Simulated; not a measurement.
# V_Al-V_O (−2) in a 96-atom cell of TiAl2O5 (Cmcm), part 2 of 2

One charge state (−2) of a complex in TiAl2O5 (Cmcm), run in a cell of 96 host atoms with 1 Al and 1 O taken out.

Plane-wave PAW DFT, PBEsol; relaxation and single points of a defect supercell at fixed charge in a uniform background.

So far: The starting structure; Relaxation, PBEsol.

## 3. Levels and charges at this geometry

Level of this step: plane-wave PAW DFT, PBEsol; single point of a charged defect supercell on the structure relaxed with PBEsol.

This run also reports how far each state near the gap is spread, and the spin density at the nuclei.

File qm2_M1.point/input.yaml:

```yaml
crystal:
  checkpoint: "../qm2_M1.relax.run"
  host: checkpoint
total_charge: -2
basis:
  ecutwfc: 420
  xc_grid: 2
hamiltonian:
  xc: pbesol
kpoints:
  mp_grid: { grid: [1, 1, 1] }
magnetization:
  spin_polarized: true
  initial_magnetization: 1
  spin_locking: { lock_magnetization: hard }
scf:
  occupations: { method: fermi_dirac, width: 0.01 }
  max_iter: 60
output:
  forces: true
  eigenvalues: true
  charged_corrections:
    epsilon: [4.04, 4.01, 4.42]
    static_epsilon: [10.47, 9.5, 23.16]
    defect_position: [0.483968, 0.451903, 0.586257]
  eigenstates: { localisation: true }
  populations: true
  efg: {}
checkpoint:
  read: "../qm2_M1.relax.run"
  write: "../qm2_M1.point.run"
  compress: false
  write_wavefunctions: false
  write_every: 100000
```

The run is started by

```console
dft run input.yaml --threads 4 --pin off --max-ram 6594MiB --backend cpu --events-out ev --progress --plain --runs-dir out
```

Numbers of over 12 decimals in the logs are rounded to 6 here.

The log of the run:

```text
[...]
crystal.checkpoint: the structure is that of <dir>, a `relax` run, at its step 7: its result, under pbesol at a charge of -2 e; 94 atoms read, 0 with a starting moment; crystal.structure_sha256 for this input is
[...]
Crystal: 94 atoms, lattice volume = 975.729 Å³
Basis set: ecut = 420 eV, 19047 PW (Γ), exchange–correlation on 150×144×144 points (8 copies of the dense FFT grid, shifted against one another)
Bands: 379, of which v1, the nominal top of the filled ones, is band 285 counted from 1 (284 counted from 0)
Symmetry: 1 space group operations
[...]
k-points: 1
[...]
Stability of the state it starts from, as read at its close in the collinear treatment: not read negative (Ritz values of 1 − χ₀K, real part plus size of imaginary part, from 1.0 to 1.2, by its mixing steps under no symmetry); [...]
Starting moments: Σ|m| = 1 μB on 94 of 94 sites; this step starts from the density that it was given
[...]
iter 1 solved again at ethr=3.31e-10 eV; its pass at ethr=3.10e-3 eV (dr2=1.88e-6 eV) is discarded
[...]
SCF iter   5: F=-74958.749049 eV  HF=-74958.749049 eV  |F-HF|=1.46e-11  |Δ(HF+E_count)|=  8.15e-10  Δρ=3.36e-7 (↑3.36e-7 ↓2.58e-7)  dr2=2.98e-9  dr2_m=2.22e-10  M=1.000 μB ∫|m|=1.191 μB  ethr=3.96e-12  ⟨swp⟩=2.0  Hψ=1335  notcnv=0
SCF 1 converged in 5 iterations: F = -74958.749049 eV  dr2 = 2.98e-9
[...]
SCF converged after 5 iterations
Magnetization: 1.0000 μB (285.0000 up, 284.0000 down)
Absolute magnetization: 1.1865 μB (∫|ρ↑−ρ↓|, with the PAW one-centre terms)
[...]
Per-site moments (μB) at R_I (Å): [(0.00267875, 0.758484), (0.0014164, 0.769432), (2.568669190761026e-5, 0.754607), [... 91 left out ...]
Free energy (F): -74958.749049 eV
[...]
Internal energy: -74958.748924 eV  (E = F + TS)
E sigma→0 (E₀):  -74958.748986 eV
Entropy (-TS):   -0.000125 eV (-0.001 meV/atom)
Fermi energy:    9.553493 (↑ 9.553645, ↓ 8.183141) eV
[...]
--- Forces (eV/Å), atoms counted from 1 ---
  atom   1  Ti     0.00831752     0.00208826     0.00121721
  atom   2  Ti    -0.00787382    -0.00075197     0.00059203
  [... 6 atoms left out ...]
  atom   9  O      0.00323436    -0.00589610     0.00102602
  [... 30 atoms left out ...]
  atom  40  O     -0.00075223    -0.00130020    -0.00206698
  atom  41  O     -0.00403946    -0.00382349    -0.00335691
  [... 3 atoms left out ...]
  atom  45  O     -0.00250406    -0.00297619    -0.00384923
  atom  46  O      0.00065736     0.00001185    -0.00095325
  [... 2 atoms left out ...]
  atom  49  Ti    -0.00447710    -0.00082321     0.00343428
  [... 3 atoms left out ...]
  atom  53  Al    -0.00095700     0.00153074     0.00264021
  [... 2 atoms left out ...]
  atom  56  O      0.00380350     0.00014858     0.00037853
  atom  57  O     -0.00102774    -0.00330261    -0.00129616
  [... 1 atom left out ...]
  atom  59  O      0.00091099    -0.00329241    -0.00289388
  [... 35 atoms left out ...]
  max |Σ_I F_I| component: 4.21e-5 eV/Å
--- PAW observables at the nuclei: V_zz in 10²¹ V/m², potentials from the cell's mean, atoms counted from 1 ---
  [... 16 lines on atoms farther from the defect left out ...]
  atom   9  O  V_zz =    -2.330861   η = 0.4888   by run symmetry: allowed
            electrostatic potential = -623.858715 V   contact ρ = 2142.692825 e/Å³   contact ρ_s (e/Å³): all electrons +0.003317, valence +0.004018
  [... 60 lines on atoms farther from the defect left out ...]
  atom  40  O  V_zz =    -2.406035   η = 0.6167   by run symmetry: allowed
[...]
atom  41  O  V_zz =    -4.243402   η = 0.7036   by run symmetry: allowed
[...]
atom  45  O  V_zz =    -2.907247   η = 0.9167   by run symmetry: allowed
[...]
atom  46  O  V_zz =    +2.701823   η = 0.8780   by run symmetry: allowed
[...]
atom  49  Ti V_zz =    +8.647843   η = 0.1057   by run symmetry: allowed
[...]
atom  53  Al V_zz =    +3.570827   η = 0.0725   by run symmetry: allowed
[...]
atom  56  O  V_zz =    +1.409192   η = 0.4241   by run symmetry: allowed
[...]
atom  57  O  V_zz =    +2.238639   η = 0.4684   by run symmetry: allowed
[...]
atom  59  O  V_zz =    -2.200616   η = 0.5858   by run symmetry: allowed
[...]
F Makov-Payne    = n/a  (the rows are of the electrons' constant alone; dft place-levels tells what screens the charge)
[...]
--- Band table (eV) ---
[...]
--- Löwdin populations: 94 sites ---
  site symbol       q [e]    m [muB]
     0     Ti     10.5983     0.0042
     1     Ti     10.5932     0.0022
  [... 6 atoms left out ...]
     8      O      6.7505     0.0004
  [... 30 atoms left out ...]
    39      O      6.7492     0.0007
    40      O      6.7629    -0.0002
  [... 3 atoms left out ...]
    44      O      6.6075    -0.0002
    45      O      6.6184    -0.0002
  [... 2 atoms left out ...]
    48     Ti     10.7284     0.6543
  [... 3 atoms left out ...]
    52     Al      1.7752     0.0006
  [... 2 atoms left out ...]
    55      O      6.7761    -0.0030
    56      O      6.8098    -0.0002
  [... 1 atom left out ...]
    58      O      6.6490    -0.0245
  [... 35 atoms left out ...]
  spilling = 0.006319 (of n_electrons = 569.000000)
```

It took 28 s on 4 threads of Arm Neoverse V2, shared host; peak memory 2.2 GiB; 1.8 min of CPU time.

States next to the filling edge at the first k-point, on the run's own zero (eigenstates.tsv). The participation number counts the atoms that a state is spread over, of 94; bands count from 0.

```tsv
spin	band	energy (eV)	occupation	participation	largest share on	share
down	278	6.309	1.00	36.9	O43	0.06
down	279	6.400	1.00	23.3	O12	0.12
down	280	6.610	1.00	25.3	O43	0.09
down	281	6.630	1.00	12.1	O40	0.23
down	282	6.681	1.00	3.7	O41	0.50
down	283	6.705	1.00	8.0	O9	0.31
down	284	9.660	0.00	6.9	Ti79	0.28
down	285	9.830	0.00	2.1	Ti79	0.68
down	286	9.897	0.00	3.6	Ti48	0.51
down	287	9.963	0.00	14.4	Ti1	0.13
down	288	9.982	0.00	10.2	Ti17	0.20
up	279	6.400	1.00	23.3	O12	0.12
up	280	6.610	1.00	24.4	O43	0.09
up	281	6.629	1.00	12.5	O40	0.22
up	282	6.680	1.00	3.7	O41	0.50
up	283	6.704	1.00	8.1	O9	0.31
up	284	9.482	1.00	3.5	Ti49	0.51
up	285	9.625	0.00	7.1	Ti79	0.29
up	286	9.807	0.00	2.1	Ti79	0.68
up	287	9.878	0.00	4.0	Ti48	0.49
up	288	9.929	0.00	15.3	Ti18	0.12
up	289	9.954	0.00	9.0	Ti17	0.22
```

Under PBEsol at the zone centre alone, the highest filled state is spin up, spread over 3 of 94 atoms, and the lowest empty one, 0.14 eV above it, is spin up, spread over 7 of 94 atoms.

Löwdin populations of the atoms near the centre, and their excess over far atoms of the same element, which can also hold differences between inequivalent host sites (the log counts sites from 0):

```tsv
atom	distance from the centre (Å)	electrons	excess
O46	1.94	6.618	-0.117
O9	2.36	6.751	0.015
O40	2.37	6.749	0.014
Al53	2.43	1.775	-0.017
O45	2.61	6.607	-0.128
O59	2.84	6.649	-0.087
Ti49	2.91	10.728	0.126
O56	3.13	6.776	0.041
```

The largest moments in the atoms' spheres: Ti49 0.40, Ti80 0.09, Ti18 0.09, Ti79 0.03, O59 -0.02, Ti48 0.02 μB.

Isotropic hyperfine couplings from the contact spin densities (Fermi contact term with core polarisation, no dipolar part), the largest:

```tsv
atom	isotope	distance from the centre (Å)	contact spin density (e/Å³)	A (MHz)
Ti49	47Ti	2.91	-0.552	20.6
Al81	27Al	5.47	0.0363	6.3
Al50	27Al	5.50	0.0272	4.7
Ti80	47Ti	4.51	-0.118	4.4
O59	17O	2.84	-0.0468	4.2
O92	17O	3.84	-0.0460	4.1
Ti18	47Ti	4.52	-0.109	4.1
O61	17O	3.83	-0.0440	4.0
Al52	27Al	4.19	0.0142	2.4
O55	17O	4.79	-0.0228	2.1
```

From the caveats of place-levels on the PBEsol run of this state at the zone centre alone, each cut to its opening words:

- charge −2 (1 μB): how wide its charge is, is not read beside other atoms or cores, and a band state would take no correction
- charge −2 (1 μB): its only k-point is the zone centre, where a defect's energies can be off by tenths of an eV or more
- charge −2 (1 μB): a band-filling correction moves a carrier to the host's band edge, which changes its energy by -0.013 eV
- charge −2 (1 μB): the far atoms show a dipole or second moment of the defect's charge, for which the correction takes or leaves out 2.36 eV: further moments aren't read, and the [...]
- charge −2 (1 μB): flagged: stability check not made

## 4. Outcome

- charge: −2
- total moment: 1.00 μB, locked in the input
- energy gained in the first finished relaxation of this state as set up: 5.79 eV, from the randomly displaced start
- largest displacement from the ideal sites: 0.32 Å
- atoms nearest to the centre: O 1.94, O 2.36, O 2.37, Al 2.43, O 2.61, O 2.84 Å
- highest filled state at the first k-point: spin up, spread over 3 of 94 atoms
- lowest empty state at the first k-point: 0.14 eV above it, spin up, spread over 7 of 94 atoms
- largest moment in an atom's sphere: 0.40 μB on Ti49

In words: At charge −2 the cell relaxes by 5.79 eV from its start (a figure that depends in part on that start) in its first finished relaxation; after the last one (PBEsol) atoms stand up to 0.32 Å from the ideal sites; at the first k-point the highest filled state is spread over 3 of 94 atoms and the lowest empty one lies 0.14 eV above it. place-levels (PBEsol) holds charge −2 at 1 μB, and puts (−1/−2) at 3.02 eV (with band filling) above the valence top, with a gap of 3.02 eV. The energy fell by 5.787 eV from the randomly displaced start; against the sites as typed, O41 ends farthest off, by 0.32 Å, once the mean shift is taken out. Under PBEsol at the zone centre alone, the place-levels run that reads this state adds a band-filling term of -0.01 eV, which it does where it finds carriers beyond a band edge of the host. What this leaves open: sampling at the zone centre alone can move energies of charged and open-shell states by tenths of an eV or more in cells of this size; PBEsol makes the gap too small and tends to spread out bound carriers.

[Logs are printed without paths, hosts, clocks, repeated set-up lines and the standing remarks that a program may print on its own settings, such as how far it seeks lower states.]

[Hosts, paths, dates, database ids (printed as entryN), source tags and the programs' standing remarks are cut or masked in the printed files.]

[A defect's name tells the site on which it was built; relaxed atoms can leave that site.]

[For some hosts the program warned that the k-mesh of the response run may be too coarse for force constants and the static dielectric constant; such warnings are not shown here.]
